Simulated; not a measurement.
**Changed inputs in constrained RPA: SrCoO3 (Pm-3m)**

Aim: hold the target of a cRPA run on SrCoO3 (Pm-3m) and move one thing at a time.

Main program and level: unnamed code; constrained RPA on LDA, plane waves, PAW.

This is a report of a sequence of runs, with most program output left out.

In doubt: RPA on norm-conserving files with a d shell is listed as unsure (step 6), so the values of those runs are not to be relied on.

### 1. The structure

It takes space group Pm-3m (No. 221, cubic). Conventional cell: a = 3.829 Å, b = 3.829 Å, c = 3.829 Å, α = 90.00°, β = 90.00°, γ = 90.00°. Sr has 12 O at 2.71 Å nearest. Nearest to Co lie 6 O at 1.91 Å. Nearest to O lie 2 Co at 1.91 Å and 4 Sr at 2.71 Å. Farther neighbours and most contacts between anions are not listed.

The cell and positions come from the Crystallography Open Database and are kept as given unless a step says otherwise. The program's search for lower electronic states was switched off, so nothing shows that the state found is the lowest. The default PAW set here is soft_2. Its files were made with PBE.

### 2. Base: Co d + anion p, bands v12 to c2, 4×4×4 mesh, medium accuracy

Constrained RPA screens the interaction with every transition except those inside the target bands, which a later many-body model would treat itself.

The input, input.yaml:

```yaml
crystal:
  lattice:
    - [0.0, 0.0, -3.8289]
    - [0.0, -3.8289, 0.0]
    - [-3.8289, 0.0, 0.0]
  atoms:
    - { symbol: Sr, position: [0.0, 0.0, 0.0] }
    - { symbol: Co, position: [0.5, 0.5, 0.5] }
    - { symbol: O, position: [0.5, 0.5, 0.0] }
    - { symbol: O, position: [0.0, 0.5, 0.5] }
    - { symbol: O, position: [0.5, 0.0, 0.5] }
kpoints:
  mp_grid: { grid: [6, 6, 6] }
hamiltonian:
  xc: lda
scf:
  occupations: { method: gaussian, width: 0.08 }
  n_extra_bands: 19
  max_iter: 150
  lower_state_search: "off"
output:
  crpa:
    kmesh: [4, 4, 4]
    target_bands: [v12, c2]
    projections: [{ species: Co, l: d, shell: 3 }, { species: O, l: p, shell: 2 }]
  local_orbitals:
    kmesh: [8, 8, 8]
    orbitals: [{ species: Co, l: d, shell: 3 }, { species: O, l: p, shell: 2 }]
    window: { bands: [v12, c2] }
    seedname: lo
```

Launch:

```bash
> dft run input.yaml --threads 4 --pin off --max-ram 9216MiB --backend cpu --events-out ev --progress --plain --runs-dir out
```

Wall time 2.4 min (4 threads of Intel Xeon Platinum 8259CL at 2.50GHz (Skylake/Cascade Lake), shared host); peak memory 0.76 GiB.

Numbers from this step:

```yaml
u: 11.42 eV
u_prime_inter_orbital: 9.871 eV
j: 0.7786 eV
bare_v: 26.01 eV
bare_j: 0.9174 eV
stated_bound_on_u: 0.02299 eV
u_over_bare_v: 0.4389
electrons_in_the_window: 23.00
head_of_the_constrained_inverse_dielectric_matrix: 0.3592
least_eigenvalue_of_the_projection_s_overlap: 0.7678
target_functions: 14
bands_in_the_sums: 50
r_m_s_miss_of_the_model_bands: 1.41e-4 eV
width_of_the_target_bands: 10.24 eV
weight_of_the_projected_orbitals_in_the_window: 0.9566
```

On the Co d shell, screening brings the on-site interaction from 26.0 eV down to U = 11.42 eV.

### 3. Changed: 2×2×2 mesh

input.yaml, the sections that differ from step 2:

```yaml
output:
  crpa:
    kmesh: [2, 2, 2]
    target_bands: [v12, c2]
    projections: [{ species: Co, l: d, shell: 3 }, { species: O, l: p, shell: 2 }]
# crystal, kpoints, hamiltonian, scf: as in step 2
```

The job ended after 13 s (4 threads; peak memory 0.65 GiB; 44 s of CPU time).

This step gave:

```
U                                                 : 11.46 eV
U prime (inter-orbital)                           : 9.909 eV
J                                                 : 0.7782 eV
bare V                                            : 26.09 eV
bare J                                            : 0.9184 eV
stated bound on U                                 : 0.02021 eV
U over bare V                                     : 0.4394
electrons in the window                           : 23.00
head of the constrained inverse dielectric matrix : 0.3386
least eigenvalue of the projection's overlap      : 0.7678
target functions                                  : 14
bands in the sums                                 : 50
width of the target bands                         : 10.24 eV
weight of the projected orbitals in the window    : 0.9566
```

On the Co d shell, screening brings the on-site interaction from 26.1 eV down to U = 11.46 eV.

### 4. Changed: accuracy high

Changes to input.yaml since step 3:

```diff
@@ -22,4 +22,5 @@
   crpa:
-    kmesh: [2, 2, 2]
+    kmesh: [4, 4, 4]
     target_bands: [v12, c2]
     projections: [{ species: Co, l: d, shell: 3 }, { species: O, l: p, shell: 2 }]
+    accuracy: high
```

Run time: 4 min. Hardware: 4 threads; peak memory 0.84 GiB; 15 min of CPU time.

Numbers from this step:

| Quantity | Value |
| --- | --- |
| U | 11.42 eV |
| U prime (inter-orbital) | 9.873 eV |
| J | 0.7787 eV |
| bare V | 26.01 eV |
| bare J | 0.9174 eV |
| stated bound on U | 0.001741 eV |
| U over bare V | 0.4390 |
| electrons in the window | 23.00 |
| head of the constrained inverse dielectric matrix | 0.3592 |
| least eigenvalue of the projection's overlap | 0.7678 |
| target functions | 14 |
| bands in the sums | 50 |
| width of the target bands | 10.24 eV |
| weight of the projected orbitals in the window | 0.9566 |

On the Co d shell, screening brings the on-site interaction from 26.0 eV down to U = 11.42 eV.

### 5. Changed: smooth pair densities

Changes to input.yaml since step 4:

```diff
@@ -25,2 +25,2 @@
     projections: [{ species: Co, l: d, shell: 3 }, { species: O, l: p, shell: 2 }]
-    accuracy: high
+    pair_densities: pseudo
```

Elapsed: 3.2 min, on 4 threads; peak memory 0.68 GiB.

This step gave:

- U: 11.52 eV
- U prime (inter-orbital): 9.862 eV
- J: 0.8357 eV
- bare V: 26.01 eV
- bare J: 0.9174 eV
- stated bound on U: 0.007460 eV
- U over bare V: 0.4428
- electrons in the window: 23.00
- head of the constrained inverse dielectric matrix: 0.3595
- least eigenvalue of the projection's overlap: 0.7678
- target functions: 14
- bands in the sums: 50
- width of the target bands: 10.24 eV
- weight of the projected orbitals in the window: 0.9566

On the Co d shell, screening brings the on-site interaction from 26.0 eV down to U = 11.52 eV.

### 6. Changed: potentials

This step: constrained RPA on LDA, plane waves, norm-conserving pseudopotentials.

Changes to input.yaml since step 5:

```diff
@@ -15,2 +15,3 @@
   xc: lda
+  pseudopotentials: { kind: nc }
 scf:
@@ -25,2 +26 @@
     projections: [{ species: Co, l: d, shell: 3 }, { species: O, l: p, shell: 2 }]
-    pair_densities: pseudo
```

Run time: 15 min. Hardware: 4 threads; peak memory 1.6 GiB; 56 min of CPU time.

Numbers from this step:

```
U                                                 : 11.46 eV
U prime (inter-orbital)                           : 9.912 eV
J                                                 : 0.7754 eV
bare V                                            : 26.07 eV
bare J                                            : 0.9185 eV
stated bound on U                                 : 0.02137 eV
U over bare V                                     : 0.4395
electrons in the window                           : 23.00
head of the constrained inverse dielectric matrix : 0.3604
least eigenvalue of the projection's overlap      : 0.7664
target functions                                  : 14
bands in the sums                                 : 50
width of the target bands                         : 10.20 eV
weight of the projected orbitals in the window    : 0.9579
```

On the Co d shell, screening brings the on-site interaction from 26.1 eV down to U = 11.46 eV.

### 7. Side by side

Times are wall times on 4 threads of Intel Xeon Platinum 8259CL at 2.50GHz (Skylake/Cascade Lake), shared host, good to a factor of about two.

```
                  run  bare V (eV)  U (eV)  J (eV)  bound on U (eV)  width (eV)     time
        target window        26.01  11.417   0.779           0.0230       10.24  2.4 min
           2×2×2 mesh        26.09  11.463   0.778           0.0202       10.24     13 s
        accuracy high        26.01  11.419   0.779           0.0017       10.24    4 min
smooth pair densities        26.01  11.518   0.836           0.0075       10.24  3.2 min
           potentials        26.07  11.456   0.775           0.0214       10.20   15 min
```

### 8. Summary of results

```
target window         : U 11.42 eV, J 0.78 eV
2×2×2 mesh            : U 11.46 eV, J 0.78 eV
accuracy high         : U 11.42 eV, J 0.78 eV
smooth pair densities : U 11.52 eV, J 0.84 eV
potentials            : U 11.46 eV, J 0.78 eV
```

2×2×2 mesh moves U by +0.05 eV at 0.092 times the time. Accuracy high moves U by +0.002 eV (within the solver's bounds, for the mean over orbitals). Smooth pair densities moves U by +0.10 eV. Potentials moves U by +0.04 eV (within the solver's bounds, for the mean over orbitals) at 6.5 times the time. The printed bound covers the solver alone, not the mesh, and no denser mesh than the base was run. The parent state is non-magnetic and the interaction static (zero frequency); U depends on the window and the orbitals, so it belongs to this model alone. A window that holds the anion p bands defines a model with explicit ligands; its U belongs to that model and is not the U of DFT+U.

[Paths, hosts, dates, memory and timing lines, banners, echoed tables and standing remarks are left out of the program output.]

[Logs are printed without paths, hosts, clocks, repeated set-up lines and the standing remarks that a program may print on its own settings, such as how far it seeks lower states.]

[Runs of the session that timed out or met a known fault of the program may be left out.]

[Hosts, paths, dates, database ids (printed as entryN), source tags and the programs' standing remarks are cut or masked in the printed files.]
